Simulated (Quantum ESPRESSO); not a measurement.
# Strain and the band edges of BN, part 2 of 3

What does a small strain do to the gap and valleys of BN? The cell was relaxed beforehand at this level; its volume lies 7.6 % under that of the starting entry.

Quantum ESPRESSO 7.5; DFT LDA, scalar-relativistic, plane waves, GBRV ultrasoft pseudopotentials.

So far. Step 2 (Ground state): At this level the gap is 3.33 eV on the k-mesh of the self-consistent run, which can miss the band edges. Step 3 (Effective masses): The refined gap is 3.221 eV, 104 meV under the value on the ground-state mesh, which misses an extremum.

### Step 9. Strained cell: along x, +1 %

Input file bands.in:

```
&control
  verbosity = 'high'
   calculation = 'bands'
   prefix = 'x'
   outdir = './tmp'
   pseudo_dir = './pseudo'
/
&system
  nbnd = 10
   ibrav = 0
   nat = 2
   ntyp = 2
   ecutwfc = 45.0
   ecutrho = 270.0
   occupations = 'fixed'
/
&electrons
  diago_full_acc = .true.
  diago_thr_init = 1.0d-9
   conv_thr = 1.0d-10
   mixing_beta = 0.7
   electron_maxstep = 100
/
ATOMIC_SPECIES
 B      10.8100  B.upf
 N      14.0070  N.upf
CELL_PARAMETERS angstrom
     0.000000000    3.257937798    2.155669083
     1.259098273    0.000000000    2.155669083
     1.259098273    3.257937798    0.000000000
ATOMIC_POSITIONS crystal
 B      0.000486807   0.000486807   0.999513193
 N      0.666213193   0.666213193   0.333786807
K_POINTS crystal
 3
   0.000000000  0.500000000  0.500000000 1
  -0.499363929  0.365718334 -0.133640868 1
  -0.499363929 -0.365723061  0.134917737 1
```

On the command line:

```sh
$ OMP_NUM_THREADS=1 mpirun -n 4 pw.x -nk 4 -in bands.in > bands.out
```

The program printed:

```text
[banner, memory and clock lines left out]
Program PWSCF v.7.5

     Atomic positions and unit cell read from directory:
     ./tmp/x.save/

     Message from routine setup:
     using ibrav=0 with symmetry is DISCOURAGED, use correct ibrav instead

     Message from routine divide_et_impera:
     suboptimal parallelization: some nodes have no k-points

     G-vector sticks info

     bravais-lattice index     =            0
     lattice parameter (alat)  =       7.3823  a.u.
     unit-cell volume          =     119.3469 (a.u.)^3
     number of atoms/cell      =            2
[...]
Computing kpt #:     1  of     1 on this pool

     ethr =  1.00E-09,  avg # of iterations = 21.3

     End of band structure calculation

          k = 1.5513 0.0000 0.0000 (   618 PWs)   bands (ev):

    -9.5004  -3.9798   0.3571   3.0944   8.1965  14.3530  19.3627  23.8739
    25.4454  26.1958

          k = 1.1347-0.5988-0.0000 (   610 PWs)   bands (ev):

    -9.1739  -3.5522  -2.0529   4.9544   9.8960  16.9113  18.1926  18.7576
    21.2900  24.5786

          k = 0.4166 0.0008-0.9061 (   610 PWs)   bands (ev):

    -9.1739  -3.5522  -2.0529   4.9544   9.8960  16.9113  18.1926  18.7576
    21.2900  24.5786

     XML data file, pseudopotentials, collected wavefunctions
```

It took 1.7 s on 4 MPI ranks of Intel Xeon Platinum 8488C (Sapphire Rapids), shared host; peak memory 0.13 GiB; 6 s of CPU time.

From the highest filled level of the list; bands 1 to 4 are filled. Levels at the listed points:

| k1 | k2 | k3 | band 2 (eV) | band 3 (eV) | band 4 (eV) | band 5 (eV) | band 6 (eV) | band 7 (eV) |
| --- | --- | --- | --- | --- | --- | --- | --- | --- |
| 0 | 0.5 | 0.5 | -8.934 | -4.597 | -1.86 | 3.242 | 9.399 | 14.41 |
| -0.4994 | 0.3657 | -0.1336 | -8.507 | -7.007 | 0 | 4.942 | 11.96 | 13.24 |
| -0.4994 | -0.3657 | 0.1349 | -8.507 | -7.007 | 0 | 4.942 | 11.96 | 13.24 |

### Step 10. Ground state of the strained cell: along x, -1 %

The same strain reversed: the difference of the two runs gives the linear term.

The cell differs from the one that the last finished run ended in (b 2.496 → 2.484 Å, c 3.493 → 3.484 Å, α 79.5 → 79.9°).

Input file relax.in:

```
&control
   calculation = 'relax'
   prefix = 'x'
   outdir = './tmp'
   pseudo_dir = './pseudo'
   tprnfor = .true.
   tstress = .true.
   forc_conv_thr = 1.5d-04
   etot_conv_thr = 1.0d-06
   nstep = 40
/
&system
   ibrav = 0
   nat = 2
   ntyp = 2
   ecutwfc = 45.0
   ecutrho = 270.0
   occupations = 'fixed'
   nbnd = 6
/
&electrons
   conv_thr = 1.0d-10
   mixing_beta = 0.7
   electron_maxstep = 100
/
&ions
/
ATOMIC_SPECIES
 B      10.8100  B.upf
 N      14.0070  N.upf
CELL_PARAMETERS angstrom
     0.000000000    3.257937798    2.155669083
     1.234165633    0.000000000    2.155669083
     1.234165633    3.257937798    0.000000000
ATOMIC_POSITIONS crystal
 B      0.000133308   0.000133308   0.999866692
 N      0.666566692   0.666566692   0.333433308
K_POINTS automatic
 8 8 8 0 0 0
```

On the command line:

```sh
$ OMP_NUM_THREADS=1 mpirun -n 4 pw.x -nk 4 -in relax.in > relax.out
```

The program printed:

```text
[banner, memory and clock lines left out]
Program PWSCF v.7.5

     Message from routine setup:
     using ibrav=0 with symmetry is DISCOURAGED, use correct ibrav instead

     G-vector sticks info

     bravais-lattice index     =            0
     lattice parameter (alat)  =       7.3823  a.u.
     unit-cell volume          =     116.9836 (a.u.)^3
     number of atoms/cell      =            2
     number of atomic types    =            2
     number of electrons       =         8.00
[...]
Gradient error          =      2.1E-05 Ry/Bohr

     bfgs converged in   4 scf cycles and   3 bfgs steps
     (criteria: energy <  1.0E-06 Ry, force <  1.5E-04 Ry/Bohr)

     End of BFGS Geometry Optimization

     Final energy             =     -26.7334721633 Ry

     File ./tmp/x.bfgs deleted, as requested
Begin final coordinates

ATOMIC_POSITIONS (crystal)
B               -0.0002536016       -0.0002536016        1.0002536016
N                0.6669536016        0.6669536016        0.3330463984
End final coordinates

     XML data file, charge density, pseudopotentials, collected wavefunctions
[key lines of the parts left out:]
!    total energy              =     -26.73347216 Ry
convergence has been achieved in   3 iterations
```

Wall time 5.2 s (4 MPI ranks); peak memory 0.13 GiB; 20 s of CPU time.

Hardly anything moved in the relaxation; the energy changed by under 0.2 meV an atom.

### Step 11. Strained cell: along x, -1 %

Changes to bands.in since step 9:

```diff
@@ -28,7 +28,7 @@
      0.000000000    3.257937798    2.155669083
-     1.259098273    0.000000000    2.155669083
-     1.259098273    3.257937798    0.000000000
+     1.234165633    0.000000000    2.155669083
+     1.234165633    3.257937798    0.000000000
 ATOMIC_POSITIONS crystal
- B      0.000486807   0.000486807   0.999513193
- N      0.666213193   0.666213193   0.333786807
+ B     -0.000253602  -0.000253602   1.000253602
+ N      0.666953602   0.666953602   0.333046398
 K_POINTS crystal
```

On the command line:

```sh
$ OMP_NUM_THREADS=1 mpirun -n 4 pw.x -nk 4 -in bands.in > bands.out
```

The program printed:

```text
[banner, memory and clock lines left out]
Program PWSCF v.7.5

     Atomic positions and unit cell read from directory:
     ./tmp/x.save/

     Message from routine setup:
     using ibrav=0 with symmetry is DISCOURAGED, use correct ibrav instead

     Message from routine divide_et_impera:
     suboptimal parallelization: some nodes have no k-points

     G-vector sticks info

     bravais-lattice index     =            0
     lattice parameter (alat)  =       7.3823  a.u.
     unit-cell volume          =     116.9836 (a.u.)^3
     number of atoms/cell      =            2
[...]
Computing kpt #:     1  of     1 on this pool

     ethr =  1.00E-09,  avg # of iterations = 22.0

     End of band structure calculation

          k = 1.5827 0.0000 0.0000 (   612 PWs)   bands (ev):

    -9.5095  -3.9844   0.7307   3.1430   8.3147  15.2955  19.8148  24.2155
    25.6723  26.8210

          k = 1.1576-0.5988-0.0000 (   604 PWs)   bands (ev):

    -9.0999  -3.5486  -1.8479   5.1177  10.1744  17.2081  18.5612  19.0399
    22.1216  25.0298

          k = 0.4250 0.0008-0.9061 (   604 PWs)   bands (ev):

    -9.0999  -3.5486  -1.8479   5.1177  10.1744  17.2081  18.5612  19.0399
    22.1216  25.0298

     XML data file, pseudopotentials, collected wavefunctions
```

Elapsed: 1.6 s, on 4 MPI ranks; peak memory 0.13 GiB; 5.8 s of CPU time.

From the highest filled level of the list; bands 1 to 4 are filled. Levels at the listed points:

| k1 | k2 | k3 | band 2 (eV) | band 3 (eV) | band 4 (eV) | band 5 (eV) | band 6 (eV) | band 7 (eV) |
| --- | --- | --- | --- | --- | --- | --- | --- | --- |
| 0 | 0.5 | 0.5 | -9.102 | -4.387 | -1.975 | 3.197 | 10.18 | 14.7 |
| -0.4994 | 0.3657 | -0.1336 | -8.666 | -6.966 | 0 | 5.057 | 12.09 | 13.44 |
| -0.4994 | -0.3657 | 0.1349 | -8.666 | -6.966 | 0 | 5.057 | 12.09 | 13.44 |

### Step 12. Ground state of the strained cell: along y, +1 %

A stretch along y gives the potentials and stresses for that axis.

The cell differs from the one that the last finished run ended in (a 3.907 → 3.934 Å, b 2.484 → 2.490 Å, c 3.484 → 3.519 Å, β 38.7 → 38.5°, γ 61.4 → 61.7°).

Changes to relax.in since step 10:

```diff
@@ -31,5 +31,5 @@
 CELL_PARAMETERS angstrom
-     0.000000000    3.257937798    2.155669083
-     1.234165633    0.000000000    2.155669083
-     1.234165633    3.257937798    0.000000000
+     0.000000000    3.290517176    2.155669083
+     1.246631953    0.000000000    2.155669083
+     1.246631953    3.290517176    0.000000000
 ATOMIC_POSITIONS crystal
```

On the command line:

```sh
$ OMP_NUM_THREADS=1 mpirun -n 4 pw.x -nk 4 -in relax.in > relax.out
```

The program printed:

```text
[banner, memory and clock lines left out]
Program PWSCF v.7.5

     Message from routine setup:
     using ibrav=0 with symmetry is DISCOURAGED, use correct ibrav instead

     G-vector sticks info

     bravais-lattice index     =            0
     lattice parameter (alat)  =       7.4337  a.u.
     unit-cell volume          =     119.3469 (a.u.)^3
     number of atoms/cell      =            2
     number of atomic types    =            2
     number of electrons       =         8.00
[...]
Energy error            =      7.2E-09 Ry
     Gradient error          =      6.0E-05 Ry/Bohr

     bfgs converged in   1 scf cycles and   0 bfgs steps
     (criteria: energy <  1.0E-06 Ry, force <  1.5E-04 Ry/Bohr)

     End of BFGS Geometry Optimization

     Final energy             =     -26.7338643934 Ry
Begin final coordinates

ATOMIC_POSITIONS (crystal)
B                0.0001333080        0.0001333080        0.9998666920
N                0.6665666920        0.6665666920        0.3334333080
End final coordinates

     XML data file, charge density, pseudopotentials, collected wavefunctions
[key lines of the parts left out:]
!    total energy              =     -26.73386439 Ry
convergence has been achieved in  10 iterations
```

Elapsed: 3.1 s, on 4 MPI ranks; peak memory 0.13 GiB.

### Step 13. Strained cell: along y, +1 %

Changes to bands.in since step 11:

```diff
@@ -27,8 +27,8 @@
 CELL_PARAMETERS angstrom
-     0.000000000    3.257937798    2.155669083
-     1.234165633    0.000000000    2.155669083
-     1.234165633    3.257937798    0.000000000
+     0.000000000    3.290517176    2.155669083
+     1.246631953    0.000000000    2.155669083
+     1.246631953    3.290517176    0.000000000
 ATOMIC_POSITIONS crystal
- B     -0.000253602  -0.000253602   1.000253602
- N      0.666953602   0.666953602   0.333046398
+ B      0.000133308   0.000133308   0.999866692
+ N      0.666566692   0.666566692   0.333433308
 K_POINTS crystal
```

On the command line:

```sh
$ OMP_NUM_THREADS=1 mpirun -n 4 pw.x -nk 4 -in bands.in > bands.out
```

The program printed:

```text
[banner, memory and clock lines left out]
Program PWSCF v.7.5

     Atomic positions and unit cell read from directory:
     ./tmp/x.save/

     Message from routine setup:
     using ibrav=0 with symmetry is DISCOURAGED, use correct ibrav instead

     Message from routine divide_et_impera:
     suboptimal parallelization: some nodes have no k-points

     G-vector sticks info

     bravais-lattice index     =            0
     lattice parameter (alat)  =       7.4337  a.u.
     unit-cell volume          =     119.3469 (a.u.)^3
     number of atoms/cell      =            2
[...]
Computing kpt #:     1  of     1 on this pool

     ethr =  1.00E-09,  avg # of iterations = 20.3

     End of band structure calculation

          k = 1.5778 0.0000 0.0000 (   614 PWs)   bands (ev):

    -9.6203  -4.1010   0.4334   3.0474   8.1907  14.7202  19.3903  23.8289
    25.1886  26.4066

          k = 1.1540-0.5970-0.0000 (   614 PWs)   bands (ev):

    -9.2406  -3.6501  -2.0642   4.9089   9.9021  16.9416  18.2373  18.7194
    21.5297  24.6424

          k = 0.4237 0.0008-0.9124 (   614 PWs)   bands (ev):

    -9.2406  -3.6501  -2.0642   4.9089   9.9021  16.9416  18.2373  18.7194
    21.5297  24.6424

     XML data file, pseudopotentials, collected wavefunctions
```

Run time: 1.6 s. Hardware: 4 MPI ranks; peak memory 0.13 GiB.

From the highest filled level of the list; bands 1 to 4 are filled. Levels at the listed points:

| k1 | k2 | k3 | band 2 (eV) | band 3 (eV) | band 4 (eV) | band 5 (eV) | band 6 (eV) | band 7 (eV) |
| --- | --- | --- | --- | --- | --- | --- | --- | --- |
| 0 | 0.5 | 0.5 | -9.01 | -4.476 | -1.862 | 3.282 | 9.811 | 14.48 |
| -0.4994 | 0.3657 | -0.1336 | -8.559 | -6.973 | 0 | 4.993 | 12.03 | 13.33 |
| -0.4994 | -0.3657 | 0.1349 | -8.559 | -6.973 | 0 | 4.993 | 12.03 | 13.33 |

### Step 14. Ground state of the strained cell: along y, -1 %

The opposite sign, so that central differences cancel the even orders.

The cell differs from the one that the last finished run ended in (a 3.934 → 3.879 Å, c 3.519 → 3.458 Å, β 38.5 → 39.2°, γ 61.7 → 61.2°).

Changes to relax.in since step 12:

```diff
@@ -31,5 +31,5 @@
 CELL_PARAMETERS angstrom
-     0.000000000    3.290517176    2.155669083
+     0.000000000    3.225358420    2.155669083
      1.246631953    0.000000000    2.155669083
-     1.246631953    3.290517176    0.000000000
+     1.246631953    3.225358420    0.000000000
 ATOMIC_POSITIONS crystal
```

On the command line:

```sh
$ OMP_NUM_THREADS=1 mpirun -n 4 pw.x -nk 4 -in relax.in > relax.out
```

The program printed:

```text
[banner, memory and clock lines left out]
Program PWSCF v.7.5

     Message from routine setup:
     using ibrav=0 with symmetry is DISCOURAGED, use correct ibrav instead

     G-vector sticks info

     bravais-lattice index     =            0
     lattice parameter (alat)  =       7.3310  a.u.
     unit-cell volume          =     116.9836 (a.u.)^3
     number of atoms/cell      =            2
     number of atomic types    =            2
     number of electrons       =         8.00
[...]
Energy error            =      1.0E-08 Ry
     Gradient error          =      7.1E-05 Ry/Bohr

     bfgs converged in   1 scf cycles and   0 bfgs steps
     (criteria: energy <  1.0E-06 Ry, force <  1.5E-04 Ry/Bohr)

     End of BFGS Geometry Optimization

     Final energy             =     -26.7338310789 Ry
Begin final coordinates

ATOMIC_POSITIONS (crystal)
B                0.0001333080        0.0001333080        0.9998666920
N                0.6665666920        0.6665666920        0.3334333080
End final coordinates

     XML data file, charge density, pseudopotentials, collected wavefunctions
[key lines of the parts left out:]
!    total energy              =     -26.73383108 Ry
convergence has been achieved in   9 iterations
```

Elapsed: 3 s, on 4 MPI ranks; peak memory 0.13 GiB; 11 s of CPU time.

### Step 15. Strained cell: along y, -1 %

Changes to bands.in since step 13:

```diff
@@ -27,5 +27,5 @@
 CELL_PARAMETERS angstrom
-     0.000000000    3.290517176    2.155669083
+     0.000000000    3.225358420    2.155669083
      1.246631953    0.000000000    2.155669083
-     1.246631953    3.290517176    0.000000000
+     1.246631953    3.225358420    0.000000000
 ATOMIC_POSITIONS crystal
```

On the command line:

```sh
$ OMP_NUM_THREADS=1 mpirun -n 4 pw.x -nk 4 -in bands.in > bands.out
```

The program printed:

```text
[banner, memory and clock lines left out]
Program PWSCF v.7.5

     Atomic positions and unit cell read from directory:
     ./tmp/x.save/

     Message from routine setup:
     using ibrav=0 with symmetry is DISCOURAGED, use correct ibrav instead

     Message from routine divide_et_impera:
     suboptimal parallelization: some nodes have no k-points

     G-vector sticks info

     bravais-lattice index     =            0
     lattice parameter (alat)  =       7.3310  a.u.
     unit-cell volume          =     116.9836 (a.u.)^3
     number of atoms/cell      =            2
[...]
Computing kpt #:     1  of     1 on this pool

     ethr =  1.00E-09,  avg # of iterations = 21.3

     End of band structure calculation

          k = 1.5560 0.0000 0.0000 (   610 PWs)   bands (ev):

    -9.3856  -3.8602   0.6459   3.1891   8.3243  14.9164  19.7904  24.2628
    25.9377  26.6113

          k = 1.1381-0.6006-0.0000 (   606 PWs)   bands (ev):

    -9.0318  -3.4493  -1.8407   5.1654  10.1688  17.1932  18.5285  19.0803
    21.8481  24.9674

          k = 0.4179 0.0008-0.8998 (   606 PWs)   bands (ev):

    -9.0318  -3.4493  -1.8407   5.1654  10.1688  17.1932  18.5285  19.0803
    21.8481  24.9674

     XML data file, pseudopotentials, collected wavefunctions
```

Wall time 1.6 s (4 MPI ranks); peak memory 0.13 GiB; 5.5 s of CPU time.

From the highest filled level of the list; bands 1 to 4 are filled. Levels at the listed points:

| k1 | k2 | k3 | band 2 (eV) | band 3 (eV) | band 4 (eV) | band 5 (eV) | band 6 (eV) | band 7 (eV) |
| --- | --- | --- | --- | --- | --- | --- | --- | --- |
| 0 | 0.5 | 0.5 | -9.026 | -4.519 | -1.976 | 3.159 | 9.751 | 14.62 |
| -0.4994 | 0.3657 | -0.1336 | -8.615 | -7.006 | 0 | 5.003 | 12.03 | 13.36 |
| -0.4994 | -0.3657 | 0.1349 | -8.615 | -7.006 | 0 | 5.003 | 12.03 | 13.36 |

### Step 16. Ground state of the strained cell: along z, +1 %

A stretch along z gives the potentials and stresses for that axis.

The cell differs from the one that the last finished run ended in (a 3.879 → 3.918 Å, b 2.490 → 2.509 Å, c 3.458 → 3.488 Å).

Changes to relax.in since step 14:

```diff
@@ -31,5 +31,5 @@
 CELL_PARAMETERS angstrom
-     0.000000000    3.225358420    2.155669083
-     1.246631953    0.000000000    2.155669083
-     1.246631953    3.225358420    0.000000000
+     0.000000000    3.257937798    2.177225774
+     1.246631953    0.000000000    2.177225774
+     1.246631953    3.257937798    0.000000000
 ATOMIC_POSITIONS crystal
```

On the command line:

```sh
$ OMP_NUM_THREADS=1 mpirun -n 4 pw.x -nk 4 -in relax.in > relax.out
```

The program printed:

```text
[banner, memory and clock lines left out]
Program PWSCF v.7.5

     Message from routine setup:
     using ibrav=0 with symmetry is DISCOURAGED, use correct ibrav instead

     G-vector sticks info

     bravais-lattice index     =            0
     lattice parameter (alat)  =       7.4049  a.u.
     unit-cell volume          =     119.3469 (a.u.)^3
     number of atoms/cell      =            2
     number of atomic types    =            2
     number of electrons       =         8.00
[...]
Gradient error          =      1.0E-05 Ry/Bohr

     bfgs converged in   4 scf cycles and   3 bfgs steps
     (criteria: energy <  1.0E-06 Ry, force <  1.5E-04 Ry/Bohr)

     End of BFGS Geometry Optimization

     Final energy             =     -26.7335117728 Ry

     File ./tmp/x.bfgs deleted, as requested
Begin final coordinates

ATOMIC_POSITIONS (crystal)
B               -0.0002088378       -0.0002088378        1.0002088378
N                0.6669088378        0.6669088378        0.3330911622
End final coordinates

     XML data file, charge density, pseudopotentials, collected wavefunctions
[key lines of the parts left out:]
!    total energy              =     -26.73351177 Ry
convergence has been achieved in   3 iterations
```

Wall time 5.6 s (4 MPI ranks); peak memory 0.13 GiB; 22 s of CPU time.

(Continued in part 3 of 3.)

[Launcher and loader lines and one remark on files are left out of these logs.]

[Logs are printed without paths, hosts, clocks, repeated set-up lines and the standing remarks that a program may print on its own settings, such as how far it seeks lower states.]

[Hosts, paths, dates, database ids (printed as entryN), source tags and the programs' standing remarks are cut or masked in the printed files.]
